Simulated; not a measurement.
# V_Zn (0) in a 54-atom cell of ZnS (F-43m), part 2 of 2

One charge state (0) of a vacancy in ZnS (F-43m), run in a cell of 54 host atoms with 1 Zn taken out.

Plane-wave PAW DFT, r2SCAN; relaxation and single points of a defect supercell.

So far: The structure; Geometry, r2SCAN.

## (3) Levels and charges at this geometry

Level of this step: plane-wave PAW DFT, r2SCAN; single point of a neutral defect supercell on the structure relaxed with r2SCAN; PAW set soft_1.

Defect states can disperse in a cell of this size, so the energy is taken again at a 2×2×2 shifted mesh, on the relaxed structure. This run also reports how far each state near the gap is spread.

The sampling is now a 2×2×2 shifted mesh.

The input, q0.point/input.yaml:

```yaml
crystal:
  checkpoint: "../q0.relax.run"
  host: checkpoint
basis:
  ecutwfc: 500
  xc_grid: 2
hamiltonian:
  xc: r2scan
  pseudopotentials: { kind: paw, paw: { folder: soft_1 } }
kpoints:
  mp_grid: { grid: [2, 2, 2], shift: [0.5, 0.5, 0.5] }
scf:
  occupations: { method: fermi_dirac, width: 0.01 }
  max_iter: 100
output:
  forces: true
  eigenvalues: true
  charged_corrections:
    epsilon: 6.09
    static_epsilon: 9.21
    defect_position: [0.666667, 0.333333, 0.666667]
  eigenstates: { localisation: true }
  populations: true
  band_densities: [{ bands: [v1, v1] }, { bands: [c1, c1] }]
  write_density: true
  write_potential: true
  volumetric_format: npy
  elf: true
checkpoint:
  read: "../q0.relax.run"
  write: "../q0.point.run"
  compress: false
  write_wavefunctions: false
  write_every: 100000
```

On the command line:

```sh
$ dft run input.yaml --threads 4 --pin off --max-ram 15073MiB --backend cpu --events-out ev --progress --plain --runs-dir out
```

Numbers of over 12 decimals in the logs are rounded to 6 here.

What it wrote:

```text
[...]
crystal.checkpoint: the structure is that of <dir>, a `relax` run, at its step 8: its result, under r2scan at a charge of 0 e; 53 atoms read, 0 with a starting moment; crystal.structure_sha256 for this input is
[...]
Crystal: 53 atoms, lattice volume = 1057.178 Å³
Basis set: ecut = 500 eV, 26813 PW (Γ), exchange–correlation on 180×180×180 points (8 copies of the dense FFT grid, shifted against one another)
Bands: 290, of which v1, the nominal top of the filled ones, is band 237 counted from 1 (236 counted from 0)
Symmetry: 1 space group operations
[...]
k-points: 4 of 8 (time reversal used)
[...]
Stability of the state it starts from, as read at its close in the unpolarized treatment: not read negative (Ritz values of 1 − χ₀K, real part plus size of imaginary part, from 7.9 to 222, by its mixing steps under no symmetry)
[...]
SCF iter  22: F=-110972.865511 eV  HF=-110972.865511 eV  |F-HF|=6.33e-8  |Δ(HF+E_count)|=   8.12e-9  Δρ=1.40e-6  dr2=6.84e-8  dr2_τ=1.70e-10  ethr=2.11e-11  ⟨swp⟩=9.0  Hψ=7667  notcnv=0
SCF 1 converged in 22 iterations: F = -110972.865511 eV  dr2 = 6.84e-8
[...]
SCF converged after 22 iterations
Free energy (F): -110972.865511 eV
[...]
Internal energy: -110972.850585 eV  (E = F + TS)
E sigma→0 (E₀):  -110972.858048 eV
Entropy (-TS):   -0.014926 eV (-0.282 meV/atom)
Fermi energy:    5.246247 eV
[...]
--- Forces (eV/Å), atoms counted from 1 ---
  atom   1  Zn     0.01847909     0.01859070     0.01118318
  atom   2  S     -0.01821579    -0.00015597    -0.01496353
  [... 6 atoms left out ...]
  atom   9  Zn     0.01733517    -0.01126256     0.03792190
  [... 12 atoms left out ...]
  atom  22  S     -0.03153405    -0.03166292    -0.03438648
  [... 1 atom left out ...]
  atom  24  S     -0.04991226    -0.03360884     0.03683959
  [... 3 atoms left out ...]
  atom  28  S     -0.03478215     0.03647883    -0.04981865
  atom  29  Zn     0.08868742    -0.00359074     0.01414333
  [... 5 atoms left out ...]
  atom  35  Zn     0.03865356     0.01711585    -0.01048417
  [... 1 atom left out ...]
  atom  37  Zn    -0.00882596     0.03860627     0.01781200
  [... 2 atoms left out ...]
  atom  40  S      0.03703811    -0.04980916    -0.03554741
  atom  41  Zn     0.01313209     0.08874145    -0.00297949
  [... 3 atoms left out ...]
  atom  45  Zn    -0.00428932     0.01225272     0.09048660
  [... 8 atoms left out ...]
  max |Σ_I F_I| component: 4.76e-4 eV/Å
--- Band table (eV) ---
[...]
[... further k-points left out ...]
--- Löwdin populations: 53 sites ---
  site symbol       q [e]
     0     Zn     10.6756
     1      S      7.0796
  [... 6 atoms left out ...]
     8     Zn     10.6717
  [... 12 atoms left out ...]
    21      S      7.0153
  [... 1 atom left out ...]
    23      S      6.9729
  [... 3 atoms left out ...]
    27      S      6.9729
    28     Zn     10.6794
  [... 5 atoms left out ...]
    34     Zn     10.6717
  [... 1 atom left out ...]
    36     Zn     10.6717
  [... 2 atoms left out ...]
    39      S      6.9728
    40     Zn     10.6794
  [... 3 atoms left out ...]
    44     Zn     10.6794
  [... 8 atoms left out ...]
  spilling = 0.010511 (of n_electrons = 474.000000)
--- Band densities, each state counted as filled ---
  window                                       electrons  max residual (eV)  cut levels
  bands: [v1, v1]                               2.000000             4.7e-5           0
  bands: [c1, c1]                               2.000000             4.7e-5           0
```

Run time: 4.6 min. Hardware: 4 threads of Arm Neoverse V2, shared host; peak memory 7 GiB.

Under r2SCAN at a 2×2×2 shifted mesh the largest force component on this structure is 0.09 eV/Å.

From eigenstates.tsv, first k-point; energies on the run's zero. The participation number counts the atoms that a state is spread over, of 53; bands count from 0.

```
spin  band  energy (eV)  occupation  participation  largest share on  share
both   230        4.682        2.00           34.9               S47   0.06
both   231        4.787        2.00           31.5               S22   0.08
both   232        4.787        2.00           31.5               S22   0.08
both   233        5.004        2.00           25.5               S24   0.09
both   234        5.007        2.00           25.5               S40   0.09
both   235        5.068        2.00            5.7               S22   0.39
both   236        5.360        0.00           22.6               S24   0.10
both   237        5.361        0.00           22.5               S28   0.10
both   238        8.537        0.00           51.0               Zn1   0.03
both   239        9.252        0.00           47.6               Zn3   0.03
both   240        9.428        0.00           42.0              Zn21   0.06
```

Löwdin populations of the atoms near the centre, and their excess over far atoms of the same element, which can also hold differences between inequivalent host sites (the log counts sites from 0):

```
atom  distance from the centre (Å)  electrons  excess
 S22                          2.19      7.015  -0.089
 S24                          2.34      6.973  -0.132
 S28                          2.34      6.973  -0.132
 S40                          2.34      6.973  -0.132
Zn29                          3.73     10.679   0.005
Zn41                          3.73     10.679   0.005
Zn45                          3.73     10.679   0.005
Zn37                          3.75     10.672  -0.003
```

Valence density in the ac plane at fractional y = 0.333, through the centre, with atoms of Zn within 0.45 Å of it. It is the smooth field of the valence electrons, not physical close to the nuclei.

Ten steps, logarithmic in the rise over the least value, from '0' (0 e/Å³) to '9' (31 e/Å³), each cell a mean:
```
87311111137863111112587411111126
33211222212332112222233211222212
11001122211111112222111101122221
00000112221000001222100000012221
00000001111000000011100000001111
10000000111100000000000000000111
31000000134310000000000000000235
95200000158952100000000000000258
87311111136973111110000000111136
33211222212342112221100000122212
11101122211111112222100000122221
00000112221000001122210000012221
00000001111000000111110000001111
10000001111100000012210000000122
52000001245310000014663100000246
96200001269841000014897310000259
86311111137862111112476311111126
22211222212332112221122211222211
00001122211110112222110001122221
00000112211000001222110000012221
00000001111000000111110000001111
10000000111000000011110000000111
42000000245310000013552000000245
96200001259851000014897210000158
```
Columns run along a (11.4 Å), rows up along c (11.4 Å). Atoms in or near the plane, at fractional coordinates: Zn at (0.00, 0.00), Zn at (0.00, 0.34), Zn at (0.00, 0.66), Zn at (0.34, 0.00), Zn at (0.33, 0.33), Zn at (0.34, 0.66), Zn at (0.66, 0.00), Zn at (0.66, 0.34).

Electrostatic potential energy in the ac plane at fractional y = 0.333, through the centre, with atoms of Zn within 0.45 Å of it. With pseudopotentials it is smooth inside the atoms' cores, unlike the true potential.

Ten even steps from '_' (-58 eV) to '@' (12 eV), each cell a mean:
```
__..==%%@@@@@@@@%%++..__..++%%@@@@@@%%##--____--##@@@@@@@@%%**::
++==**%%@@%%####%%%%**====**%%%%%%####%%%%++==++##@@%%####%%%%##
@@%%%%@@@@%%##**##%%@@%%%%%%@@@@%%****##@@@@%%%%@@@@@@##****%%@@
@@@@@@@@@@@@%%####%%@@@@@@@@@@@@@@%%##%%@@@@@@@@@@@@@@@@%%##%%@@
@@@@@@@@@@@@@@@@%%@@@@@@@@@@@@@@@@@@@@@@@@@@@@@@@@@@@@@@@@%%%%@@
%%@@@@@@@@@@@@@@%%%%%%%%@@@@@@@@@@@@@@@@@@@@@@@@@@@@@@@@@@%%##%%
==##@@@@@@@@@@@@##==--++##@@@@@@@@@@@@@@@@@@@@@@@@@@@@@@@@**--::
__::##@@@@@@@@@@##::____::##@@@@@@@@@@@@@@@@@@@@@@@@@@@@@@##::__
__..==%%@@@@@@@@%%**..____==%%@@%%%%@@@@@@@@@@@@@@@@@@@@@@%%**::
++==**%%@@%%####%%%%##====++%%%%%%**##%%@@@@@@@@@@@@@@####%%%%##
@@%%%%@@@@%%##**##%%@@@@%%%%@@@@%%**++##%%@@@@@@@@@@@@##**##%%@@
@@@@@@@@@@@@%%####%%@@@@@@@@@@@@@@%%####%%@@@@@@@@@@@@@@%%##%%@@
@@@@@@@@@@@@@@@@%%@@@@@@@@@@@@@@@@@@@@%%@@@@@@@@@@@@@@@@@@%%%%@@
%%@@@@@@@@@@@@@@%%##%%@@@@@@@@@@@@@@%%##**##@@@@@@@@@@@@@@%%####
--##@@@@@@@@@@%%++--::++##@@@@@@@@@@##--..::++%%@@@@@@@@%%**--..
__::**@@@@@@@@%%**..____--##@@@@@@@@%%==____..++%%@@@@@@@@##::__
__..++%%@@@@@@@@%%++..__::**%%@@@@@@@@##==....==##@@@@@@@@%%**::
**++**%%@@%%####%%%%##++++##%%%%%%####%%%%##****%%@@%%####%%%%%%
@@@@@@@@@@%%##**##%%@@@@%%@@@@@@%%****##@@@@@@@@@@@@@@##****%%@@
@@@@@@@@@@@@%%####%%@@@@@@@@@@@@@@%%##%%%%@@@@@@@@@@@@@@%%##%%@@
@@@@@@@@@@@@@@@@%%@@@@@@@@@@@@@@@@@@@@%%@@@@@@@@@@@@@@@@@@%%%%@@
%%@@@@@@@@@@@@@@%%##%%@@@@@@@@@@@@@@%%%%##%%@@@@@@@@@@@@@@%%####
==##@@@@@@@@@@%%**--::++##@@@@@@@@@@##==::--**%%@@@@@@@@@@**--::
__::**@@@@@@@@@@**::____--##@@@@@@@@%%==____..**%%@@@@@@@@##--__
```
Columns run along a (11.4 Å; values clipped at the 3rd and 97th percentile), rows up along c (11.4 Å). Atoms in or near the plane, at fractional coordinates: Zn at (0.00, 0.00), Zn at (0.00, 0.34), Zn at (0.00, 0.66), Zn at (0.34, 0.00), Zn at (0.33, 0.33), Zn at (0.34, 0.66), Zn at (0.66, 0.00), Zn at (0.66, 0.34).

ELF in the ac plane at fractional y = 0.333, through the centre, with atoms of Zn within 0.45 Å of it. It is the smooth field of the valence electrons, not physical close to the nuclei.

Ten even steps from '_' (0.00) to '@' (0.88), each cell a mean:
```
____..::**%%%%##--..______..--##%%##++::________::++%%%%##==..__
......::##@@@@@@%%==........--%%@@@@%%##--......::++@@@@@@%%**::
--....::**@@@@@@@@%%++::....--##@@@@@@@@%%==::....==%%@@@@@@@@**
++::....--##%%@@@@@@##==......++%%@@@@@@@@##--....::**%%@@@@@@%%
++::______--++##%%##**==..____..==##@@@@@@##==..____::==**######
::..________..::::::::::..________..--++++==::________..::::::::
....................__........::..________________..........____
____..::==++==::..________..--++##**==..________::++**++--..____
____..::**%%%%##==..______..--##@@@@@@##==____..==%%@@%%##==..__
......::**@@@@@@%%++::......::##@@@@@@@@%%==____==%%@@@@@@%%++::
--....::++%%@@@@@@%%++::....::**%%%%@@@@@@%%--__..**@@@@@@@@%%**
++::....--**%%@@@@@@##==......==##%%@@@@@@%%++..__::##@@@@@@%%##
==::______::++**####**==..____..--++********==..____::++**####**
::....______..::::::::::..______..::::::::::::..______..::::::::
__................____................______................____
____..::==++==::..________..--==++--::..______....--++==--..____
____..::**%%%%**--..______..--##%%%%**::..______::++%%%%##==..__
......::##@@@@@@%%==........--%%@@@@@@##==......::++@@@@@@%%**::
--....::**@@@@@@@@%%++::....--##@@@@@@@@%%==::..::++%%@@@@@@@@**
++::__..--##%%@@@@%%##==..__..==##@@@@@@%%**--..__::**%%@@@@@@%%
==::______--++######**--..____..--**######**--..____::==**####**
::..________..::::::::::..______....::::::::::..______..::::::::
__................____..................____................____
____..::==++==::..________..--==++--::..______..::--++==--..____
```
Columns run along a (11.4 Å), rows up along c (11.4 Å). Atoms in or near the plane, at fractional coordinates: Zn at (0.00, 0.00), Zn at (0.00, 0.34), Zn at (0.00, 0.66), Zn at (0.34, 0.00), Zn at (0.33, 0.33), Zn at (0.34, 0.66), Zn at (0.66, 0.00), Zn at (0.66, 0.34).

From the caveats of place-levels on the r2SCAN run of this state at a 2×2×2 shifted mesh, each cut to its opening words:

- charge 0: its alignment with the host at atomic sites is doubtful: the mean over the far sites moves by -0.0848 eV from their farther parts to their nearer, more than [...]

## (4) What came out

| Quantity | Value |
| --- | --- |
| charge | 0 |
| total moment | none, the run has no spin polarisation |
| energy over the lowest state of this charge, uncorrected | 0.04 eV |
| energy gained in the first finished relaxation of this state as set up | 0.67 eV, from the randomly displaced start |
| largest displacement from the ideal sites | 0.14 Å |
| atoms nearest to the centre | S 2.19, S 2.34, S 2.34, S 2.34, Zn 3.73, Zn 3.73, Zn 3.73, Zn 3.75, Zn 3.76, Zn 3.76, Zn 3.77, Zn 3.77, Zn 3.78, Zn 3.78 Å |
| states at the filling edge | filled in part |

In words: At charge 0 the cell relaxes by 0.67 eV from its start (a figure that depends in part on that start) in its first finished relaxation; after the last one (r2SCAN) atoms stand up to 0.14 Å from the ideal sites. place-levels (r2SCAN) holds charge 0 at 2 μB (lowest) and 0 μB (0.04 eV over the lowest), and puts (+1/0) at 0.00 eV (with band filling) and (0/−1) at 0.23 eV above the valence top, with a gap of 2.70 eV. Another run of this charge, with another spin or start, lies 0.04 eV lower under r2SCAN at a 2×2×2 shifted mesh, a margin that sampling or further relaxation can turn. The energy fell by 0.670 eV from the randomly displaced start; against the sites as typed, S22 ends farthest off, by 0.14 Å, once the mean shift is taken out. Under r2SCAN at a 2×2×2 shifted mesh, some levels at the filling edge are filled in part, under a smearing of 0.01 eV. Limits: r2SCAN makes the gap too small and tends to spread out bound carriers.

[Logs are printed without paths, hosts, clocks, repeated set-up lines and the standing remarks that a program may print on its own settings, such as how far it seeks lower states.]

[Hosts, paths, dates, database ids (printed as entryN), source tags and the programs' standing remarks are cut or masked in the printed files.]

[A defect's name tells the site on which it was built; relaxed atoms can leave that site.]

[For some hosts the program warned that the k-mesh of the response run may be too coarse for force constants and the static dielectric constant; such warnings are not shown here.]
